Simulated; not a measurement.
# Anharmonic phonons and stability of RbClO3 (R3m)

Wanted: self-consistent phonon frequencies, thermal pressure and a stability verdict for RbClO3.

Method: DFT LDA, scalar-relativistic, plane waves, PAW.

## 1. Set-up

It takes space group R3m (No. 160, trigonal). The conventional cell has a = 6.092 Å, b = 6.092 Å, c = 8.173 Å, α = 90.00°, β = 90.00°, γ = 120.00°. Rb has 12 O at 3.07 to 3.53 Å nearest. Nearest to Cl lie 3 O at 1.48 Å. Nearest to O lie 2 Cl at 1.48 to 3.05 Å and 4 Rb at 3.07 to 3.53 Å. Farther neighbours and most contacts between anions are not listed.

## 2. A first coarse run

Before spending time, one coarse run tells the gap and the pressure of the starting cell.

Input file input.yaml:

```yaml
crystal:
  lattice:
    - [3.046, 1.75860892, 2.7243333333]
    - [-3.046, 1.75860892, 2.7243333333]
    - [0.0, -3.5172178399, 2.7243333333]
  atoms:
    - { symbol: Rb, position: [0.0, 0.0, 0.0] }
    - { symbol: Cl, position: [0.4668, 0.4668, 0.4668] }
    - { symbol: O, position: [0.5277, 0.1389, 0.5277] }
    - { symbol: O, position: [0.5277, 0.5277, 0.1389] }
    - { symbol: O, position: [0.1389, 0.5277, 0.5277] }
kpoints:
  mp_grid: { grid: [6, 6, 6] }
hamiltonian:
  xc: lda
scf:
  occupations: { method: gaussian, width: 0.1 }
output:
  forces: true
  stress: true
  eigenvalues: true
```

Command:

```console
$ dft run input.yaml --threads 18 --pin off --max-ram 92160MiB --backend cuda --events-out ev --progress --plain --runs-dir out --max-vram 78GiB
```

Numbers of over 12 decimals in the logs are rounded to 6 here.

Log:

```text
Engine: dft, aarch64-unknown-linux-gnu
Pseudopotentials: kind: paw
Pseudopotential: Rb, paw, valence charge 9, recommended cutoff 420 eV (normal), Rb.paw
Pseudopotential: Cl, paw, valence charge 7, recommended cutoff 420 eV (normal), Cl.paw
Pseudopotential: O, paw, valence charge 6, recommended cutoff 420 eV (normal), O.paw
Functional definition: SPW92
  exchange = slater_x
  correlation = pw_c
device memory: the entry about to start is reckoned to put 1.1 GiB on a device that reports 168.3 GiB free (of which the cap on the GPU budget leaves the run 78.0 GiB)
GPU FFT provider: cuFFT
GPU libraries: cuBLAS 13.8.1, cuFFT 12.4.0, cuSOLVER 12.3.2
GPU matrix products: emulated (plane waves: as basis.precision tells), large ones in fixed point in workspaces of 1.00 GiB
Crystal: 5 atoms, lattice volume = 87.561 Å³
Basis set: ecut = 420 eV, 1707 PW (Γ)
Bands: 22, of which v1, the nominal top of the filled ones, is band 17 counted from 1 (16 counted from 0)
Symmetry: 6 space group operations
Space group: R3m (ITA 160), of the structure as read, at distance tolerance 4.4e-5 Å
k-points: 32 of 216 (time reversal used)
Non-local potential: Rb, projectors of the file, l = 0: 3, l = 1: 2, l = 2: 2
Non-local potential: Cl, projectors of the file, l = 0: 2, l = 1: 2, l = 2: 2
Non-local potential: O, projectors of the file, l = 0: 2, l = 1: 2, l = 2: 1
PAW form: soft (Blöchl's): semilocal exchange-correlation on the pseudo side does not see the compensation charge
PAW frozen core: Rb, regenerated for the run's functional, and the local potential with it (the file was generated under x = pbe(κ = 0.804, μ = 0.219515), c = pbe(β = 0.066725))
PAW frozen core: Cl, regenerated for the run's functional, and the local potential with it (the file was generated under x = pbe(κ = 0.804, μ = 0.219515), c = pbe(β = 0.066725))
PAW frozen core: O, regenerated for the run's functional, and the local potential with it (the file was generated under x = pbe(κ = 0.804, μ = 0.219515), c = pbe(β = 0.066725))
PAW one-centre angular grid: Rb, 110 points (default); XC on 64 Gauss nodes
PAW one-centre angular grid: Cl, 110 points (default); XC on 64 Gauss nodes
PAW one-centre angular grid: O, 110 points (default); XC on 64 Gauss nodes
Initial density: superposition of atomic densities (neutral atoms: chi_scale 0, normalization atom), corrected by the library's trained network
Initial wavefunctions: pseudopotential atomic-orbital guess
GPU buffer pool allocated for 27000 grid points (all kernels)
GPU transforms: local potential and band sums: pruned to the plane-wave sphere, on 30×30×30
Functional: x = slater, c = lda
SCF iter   1: F=—  HF=-5876.871587 eV  |F-HF|=—  |Δ(HF+E_count)|=         —  Δρ=1.03e-2  dr2=8.11e-2  ethr=1.77e-3  ⟨swp⟩=6.4  Hψ=3936  notcnv=0
preconditioner: auto → Resta (q_TF=auto, 2.330 Å⁻¹)  ε∞=3.4  [insulator: Δε(μ)=5.213 eV  Ē_g=14.039 eV  σ=0.100 eV  W_gap=1.00  n_scr=20 (ndim 8)  ℏωp=21.7 eV  f_vac=0.076  D(μ)=0.00/eV (n_scr^D=0)  ε∞_Penn≈3.4]
SCF iter   2: F=—  HF=-5876.851299 eV  |F-HF|=—  |Δ(HF+E_count)|=   2.03e-2  Δρ=3.78e-3  dr2=7.34e-3  ethr=2.38e-4  ⟨swp⟩=2.0  Hψ=1334  notcnv=0  defer=18
SCF iter   3: F=—  HF=-5876.849587 eV  |F-HF|=—  |Δ(HF+E_count)|=   1.71e-3  Δρ=1.80e-3  dr2=2.08e-3  ethr=2.16e-5  ⟨swp⟩=2.1  Hψ=1083  notcnv=0
automatic band count: iteration 3 solves 21 bands in place of 22: the levels show a gap, and the empty bands left out lie too high to hold charge; the band table lists the bands solved (type scf.n_extra_bands for more)
SCF iter   4: F=—  HF=-5876.849100 eV  |F-HF|=—  |Δ(HF+E_count)|=   4.87e-4  Δρ=3.35e-4  dr2=7.88e-5  ethr=6.13e-6  ⟨swp⟩=2.8  Hψ=1117  notcnv=0
SCF iter   5: F=—  HF=-5876.849110 eV  |F-HF|=—  |Δ(HF+E_count)|=   1.04e-5  Δρ=9.55e-5  dr2=5.65e-6  ethr=2.32e-7  ⟨swp⟩=2.8  Hψ=1244  notcnv=0
SCF iter   6: F=—  HF=-5876.849114 eV  |F-HF|=—  |Δ(HF+E_count)|=   3.92e-6  Δρ=1.32e-5  dr2=1.82e-7  ethr=1.66e-8  ⟨swp⟩=2.2  Hψ=1107  notcnv=0
SCF iter   7: F=-5876.849114 eV  HF=-5876.849114 eV  |F-HF|=2.58e-9  |Δ(HF+E_count)|=   1.20e-7  Δρ=2.51e-6  dr2=6.49e-9  ethr=2.94e-10  ⟨swp⟩=5.5  Hψ=3215  notcnv=0
SCF 1 converged in 7 iterations: F = -5876.849114 eV  dr2 = 6.49e-9
  greatest PAW one-centre occupation: 0.973 electrons in one spin orbital (limit 2), on the Rb atom at site 0 (counted from 0), in its partial waves of l = 0
SCF converged after 7 iterations
Free energy (F): -5876.849114 eV
Harris-Foulkes:  -5876.849114 eV  (|F-HF|=2.58e-9)
Internal energy: -5876.849114 eV  (E = F + TS)
E sigma→0 (E₀):  -5876.849114 eV
Fermi energy:    5.424123 eV
--- Per-component energies (eV) ---
  E_band       = -209.257687
  E_kinetic    = 884.623869
  E_local      = -2260.851318  (includes V_loc(G=0)·N_el)
  E_nonlocal   = 359.078602
  E_hartree    = 747.313406
  E_xc         = -451.836744
  E_vxc        = -536.829059  (∫ρ·V_xc dr)
  E_paw        = -3590.803131  (= ΣΔE_a)
  E_vpaw       = -149.914054  (= ΣTr[D̂ρ^β])
  E_aug_tail   = 0.007516  (compensation charges beyond the density's cutoff)
  E_ewald      = -1565.133830
  E_core_change = 0.752515  (= ΣΔE_core)
  E_smearing   = -0.000000  (= −TS)
  E_closure    = -0.000000  (closes the sum)
  Σ components = -5876.849114   (vs F -5876.849114, Δ=0.00e0)
--- Forces (eV/Å), atoms counted from 1 ---
  atom   1  Rb     0.00000000    -0.00000000    -0.06359986
  atom   2  Cl    -0.00000000     0.00000000     0.94218838
  atom   3  O      0.59096508    -0.34119385    -0.29286170
  atom   4  O      0.00000000     0.68238770    -0.29286170
  atom   5  O     -0.59096508    -0.34119385    -0.29286170
  max |Σ_I F_I| component: 3.43e-6 eV/Å
--- Stress (GPa, compression-positive) ---
       -0.059497      -0.000000       0.000000
       -0.000000      -0.059497      -0.000000
        0.000000      -0.000000      -1.182801
  P = ⅓ Tr σ = -0.4339 GPa (-4.339 kbar)
--- Band table (eV; the first three rows and the last of 32) ---
  k-point 0: bands = [... 13 lower, 1.1843, 1.1843, 2.1530, 2.1585, 8.4853, 10.0178, 10.0178, 10.3621]
  k-point 1: bands = [... 13 lower, 1.1178, 1.1542, 2.1448, 2.2356, 8.7555, 9.7409, 9.9791, 10.5159]
  k-point 2: bands = [... 13 lower, 1.0851, 1.0940, 2.1115, 2.3383, 9.0099, 9.6491, 9.9508, 10.5721]
  k-point 31: bands = [... 13 lower, 1.4528, 1.4528, 2.4530, 2.7899, 8.0597, 8.0597, 9.0143, 12.1636]
```

The job ended after 0.79 s (1 × NVIDIA GB200 with 18 threads of Arm Neoverse V2, shared host; peak memory 0.98 GiB; 1.6 s of CPU time).

In the SCF lines HF is the Harris–Foulkes energy and dr2 the Hartree energy of the density residual, in eV; the loop may stop once dr2 is under the threshold and the program's other checks hold. Hψ counts applications of the Hamiltonian.

This step gave:

```yaml
pressure: -0.4339 GPa
gap_on_the_k_mesh: 5.270 eV
volume_per_atom: 17.51 Å³/atom
```

Force by atom:

| atom | x (eV/Å) | y (eV/Å) | z (eV/Å) | size |
| --- | --- | --- | --- | --- |
| Rb1 | 0.000 | 0.000 | -0.064 | 0.064 |
| Cl2 | 0.000 | 0.000 | 0.942 | 0.942 |
| O3 | 0.591 | -0.341 | -0.293 | 0.743 |
| O4 | 0.000 | 0.682 | -0.293 | 0.743 |
| O5 | -0.591 | -0.341 | -0.293 | 0.743 |

The start is under -0.43 GPa at this level and looks like an insulator or semiconductor on this mesh.

## 3. A loose first relaxation

The start is far from rest, so a relaxation with loose thresholds first brings it near the minimum.

input.yaml: that of step 2 with these lines changed.

```diff
@@ -21 +21,6 @@
   eigenvalues: true
+relax:
+  adjacent_minimum: "off"
+  f_tol: 0.05
+  max_steps: 80
+  cell: { stress_tol: 0.5 }
```

Log:

```text
[...]
Crystal: 5 atoms, lattice volume = 87.561 Å³
Basis set: ecut = 420 eV, 1707 PW (Γ)
Bands: 22, of which v1, the nominal top of the filled ones, is band 17 counted from 1 (16 counted from 0)
Symmetry: 6 space group operations
[...]
k-points: 32 of 216 (time reversal used)
[...]
SCF iter   1: F=—  HF=-5876.871586 eV  |F-HF|=—  |Δ(HF+E_count)|=         —  Δρ=1.03e-2  dr2=8.11e-2  ethr=1.77e-3  ⟨swp⟩=6.4  Hψ=3936  notcnv=0
[...]
SCF iter   2: F=—  HF=-5876.851296 eV  |F-HF|=—  |Δ(HF+E_count)|=   2.03e-2  Δρ=3.78e-3  dr2=7.34e-3  ethr=2.38e-4  ⟨swp⟩=2.0  Hψ=1334  notcnv=0  defer=18
[...]
SCF iter   7: F=-5876.849114 eV  HF=-5876.849114 eV  |F-HF|=2.58e-9  |Δ(HF+E_count)|=   1.20e-7  Δρ=2.52e-6  dr2=6.54e-9  ethr=2.94e-10  ⟨swp⟩=9.1  Hψ=3179  notcnv=0
SCF 1 converged in 7 iterations: F = -5876.849114 eV  dr2 = 6.54e-9
[...]
relax step   1: F+E_penalty+E_count = -5876.84911449 eV  Δ(F+E_penalty+E_count) = +0.000e0 eV  max|allowed force component| = 9.422e-1 eV/Å  Δτ_max = 0.0000 Å  P = -0.434 GPa  Ω = 87.561 Å³  (7 SCF iters, dr2 threshold 1.00e-7 eV, accepted)
[...]
Crystal: 5 atoms, lattice volume = 77.766 Å³
Basis set: ecut = 420 eV, 1497 PW (Γ)
[...]
iter 1 solved again at ethr=5.91e-4 eV; its pass at ethr=3.10e-3 eV (dr2=2.01e-1 eV) is discarded
[...]
SCF iter   2: F=—  HF=-5876.974512 eV  |F-HF|=—  |Δ(HF+E_count)|=   5.73e-2  Δρ=7.33e-3  dr2=3.14e-2  ethr=5.91e-4  ⟨swp⟩=2.1  Hψ=1133  notcnv=0
[...]
SCF 2 converged in 7 iterations: F = -5876.961837 eV  dr2 = 8.16e-9
relax step   2: F+E_penalty+E_count = -5876.96183674 eV  Δ(F+E_penalty+E_count) = -1.127e-1 eV  max|allowed force component| = 7.786e-1 eV/Å  Δτ_max = 0.0572 Å  P = +2.179 GPa  Ω = 77.766 Å³  energy of the carried Pulay correction = +3.624e-2 eV  (7 SCF iters, dr2 threshold 5.00e-7 eV, accepted)
[...]
SCF 3 converged in 6 iterations: F = -5876.965912 eV  dr2 = 3.17e-8
relax step   3: F+E_penalty+E_count = -5876.96591212 eV  Δ(F+E_penalty+E_count) = -4.075e-3 eV  max|allowed force component| = 5.574e-1 eV/Å  Δτ_max = 0.0467 Å  P = +1.076 GPa  Ω = 79.171 Å³  energy of the carried Pulay correction = +3.078e-2 eV  (6 SCF iters, dr2 threshold 5.00e-7 eV, accepted)
[...]
relax step   4: F+E_penalty+E_count = -5876.97238006 eV  Δ(F+E_penalty+E_count) = -6.468e-3 eV  max|allowed force component| = 1.271e-1 eV/Å  Δτ_max = 0.0080 Å  P = +0.201 GPa  Ω = 78.992 Å³  energy of the carried Pulay correction = +3.147e-2 eV  (5 SCF iters, dr2 threshold 5.00e-7 eV, accepted)
[...]
relax step   5: F+E_penalty+E_count = -5876.97345253 eV  Δ(F+E_penalty+E_count) = -1.072e-3 eV  max|allowed force component| = 3.614e-3 eV/Å  Δτ_max = 0.0023 Å  P = -0.006 GPa  Ω = 78.815 Å³  energy of the carried Pulay correction = +3.215e-2 eV  (4 SCF iters, dr2 threshold 5.00e-7 eV, accepted)
[...]
SCF iter   1: F=—  HF=-5876.953355 eV  |F-HF|=—  |Δ(HF+E_count)|=         —  Δρ=7.03e-4  dr2=5.57e-5  ethr=1.42e-6  ⟨swp⟩=3.0  Hψ=5881  notcnv=0
[...]
SCF iter   2: F=—  HF=-5876.953325 eV  |F-HF|=—  |Δ(HF+E_count)|=   3.06e-5  Δρ=3.31e-4  dr2=1.50e-5  ethr=1.64e-7  ⟨swp⟩=2.0  Hψ=1148  notcnv=0
[...]
SCF iter   5: F=-5876.953266 eV  HF=-5876.953266 eV  |F-HF|=1.29e-10  |Δ(HF+E_count)|=   1.76e-9  Δρ=1.31e-6  dr2=8.11e-10  ethr=1.47e-11  ⟨swp⟩=5.8  Hψ=3130  notcnv=0
SCF 6 converged in 5 iterations: F = -5876.953266 eV  dr2 = 8.11e-10
relax step   6: F+E_penalty+E_count = -5876.95326637 eV  Δ(F+E_penalty+E_count) = +2.019e-2 eV  max|allowed force component| = 3.197e-3 eV/Å  Δτ_max = 0.0000 Å  P = -0.438 GPa  Ω = 78.815 Å³  stress off target by 4.41e-1 GPa  SCF on the basis re-selected at this cell (its energy is not comparable with the rows above)  (5 SCF iters)
basis re-selected at this cell: Δ(F+E_penalty+E_count) = +2.019e-2 eV, ΔP = -0.432 GPa vs the last step (what re-selecting the basis moved, of the pressure what is left beyond the Pulay correction that the steps carried, after the strain that the cell walked since its last selection, with what the two solves' SCF thresholds leave and, on support functions, any second-order correction that the steps lacked; it is no m [...]
SCF converged after 5 iterations
Free energy (F): -5876.953266 eV
[...]
Internal energy: -5876.953266 eV  (E = F + TS)
E sigma→0 (E₀):  -5876.953266 eV
Fermi energy:    6.187071 eV
[...]
--- Forces (eV/Å), atoms counted from 1 ---
  atom   1  Rb     0.00000000    -0.00000000    -0.00081227
  atom   2  Cl    -0.00000000     0.00000000     0.00239452
  atom   3  O     -0.00276911     0.00159875    -0.00053071
  atom   4  O      0.00000000    -0.00319749    -0.00053071
  atom   5  O      0.00276911     0.00159875    -0.00053071
  max |Σ_I F_I| component: 9.87e-6 eV/Å
--- Stress (GPa, compression-positive) ---
       -0.437185       0.000000      -0.000000
        0.000000      -0.437185      -0.000000
        0.000000      -0.000000      -0.440587
  P = ⅓ Tr σ = -0.4383 GPa (-4.383 kbar)
--- Band table (eV; the first three rows and the last of 32) ---
  k-point 0: bands = [... 13 lower, 2.1809, 2.1809, 2.9629, 3.0311, 9.8719, 10.8763, 10.8763, 11.3835, ... 1 higher]
  k-point 1: bands = [... 13 lower, 2.0626, 2.1323, 3.0103, 3.0666, 10.1188, 10.6031, 10.8468, 11.4556, ... 1 higher]
  k-point 2: bands = [... 13 lower, 2.0171, 2.0334, 2.9592, 3.1682, 9.8389, 10.8280, 10.8619, 11.6106, ... 1 higher]
  k-point 31: bands = [... 13 lower, 2.5032, 2.5032, 3.4146, 3.7451, 8.6305, 8.6305, 9.7115, 13.5850, ... 1 higher]
--- Relaxed structure (5 steps of the walk, 5 accepted, 1 SCFs on fresh bases) ---
  F+E_penalty+E_count = -5876.95326637 eV   max|allowed force component| = 3.197e-3 eV/Å   (the final SCF, on the basis selected at the relaxed cell)
  cell:  # Å, volume = 78.8150 Å³
    - [2.946807, 1.701340, 2.620082]
    - [-2.946807, 1.701340, 2.620082]
    - [0, -3.402679, 2.620082]
  atoms:
    - { symbol: Rb, position: [0.00115696, 0.00115696, 0.00115696] }
    - { symbol: Cl, position: [0.469979, 0.469979, 0.469979] }
    - { symbol: O, position: [0.531748, 0.126468, 0.531748] }
    - { symbol: O, position: [0.531748, 0.531748, 0.126468] }
    - { symbol: O, position: [0.126468, 0.531748, 0.531748] }
```

The job ended after 3.4 s (1 × NVIDIA GB200 with 18 threads; peak memory 1 GiB).

The steps of the relaxation:

| step | energy less that of the first step (eV) | largest force component (eV/Å) | pressure (GPa) | volume (Å³) |
| --- | --- | --- | --- | --- |
| 1 | 0.0000 | 0.9422 | -0.43 | 87.56 |
| 2 | -0.1127 | 0.7786 | 2.18 | 77.77 |
| 3 | -0.1168 | 0.5574 | 1.08 | 79.17 |
| 4 | -0.1233 | 0.1271 | 0.20 | 78.99 |
| 5 | -0.1243 | 0.0036 | -0.01 | 78.81 |
| 6* | -0.1042 | 0.0032 | -0.44 | 78.81 |

Relaxation steps marked * repeat the geometry before them on a plane-wave basis chosen anew for their cell, so energy and pressure can jump there.

Forces are held to the 6 operations that the run works with; a distortion that breaks them can't arise in this run.

| conventional cell, symmetrised | before | after | change |
| --- | --- | --- | --- |
| a (Å) | 6.092 | 5.894 | -3.3 % |
| b (Å) | 6.092 | 5.894 | -3.3 % |
| c (Å) | 8.173 | 7.860 | -3.8 % |
| volume (Å³/atom) | 17.51 | 15.76 | -10.0 % |

The atoms that moved most (Å, as changes of fractional coordinates times the final cell):

| atom | dx | dy | dz | length |
| --- | --- | --- | --- | --- |
| O5 | -0.049 | -0.028 | -0.011 | 0.057 |
| O3 | 0.049 | -0.028 | -0.011 | 0.057 |
| O4 | 0.000 | 0.056 | -0.011 | 0.057 |
| Cl2 | 0.000 | 0.000 | 0.025 | 0.025 |
| Rb1 | 0.000 | 0.000 | 0.009 | 0.009 |

The relaxed structure:

```xyz
5
Lattice="2.9468 1.7013 2.6201 -2.9468 1.7013 2.6201 0.0000 -3.4027 2.6201" Properties=species:S:1:pos:R:3 pbc="T T T"
Rb    0.0000    0.0000    0.0091
Cl    0.0000    0.0000    3.6942
O     1.1943   -0.6895    3.1178
O     0.0000    1.3790    3.1178
O    -1.1943   -0.6895    3.1178
```

Numbers from this step:

| Quantity | Value |
| --- | --- |
| pressure | -0.4383 GPa |
| gap on the k-mesh | 4.885 eV |
| volume per atom | 15.76 Å³/atom |

The relaxation ends with a largest force component of 0.0032 eV/Å and a pressure of -0.44 GPa.

(Part 1 of 2 ends here.)

[Logs are printed without paths, hosts, clocks, repeated set-up lines and the standing remarks that a program may print on its own settings, such as how far it seeks lower states.]

[Hosts, paths, dates, database ids (printed as entryN), source tags and the programs' standing remarks are cut or masked in the printed files.]

[A step with changed settings may run another functional than the one named; its input shows which.]
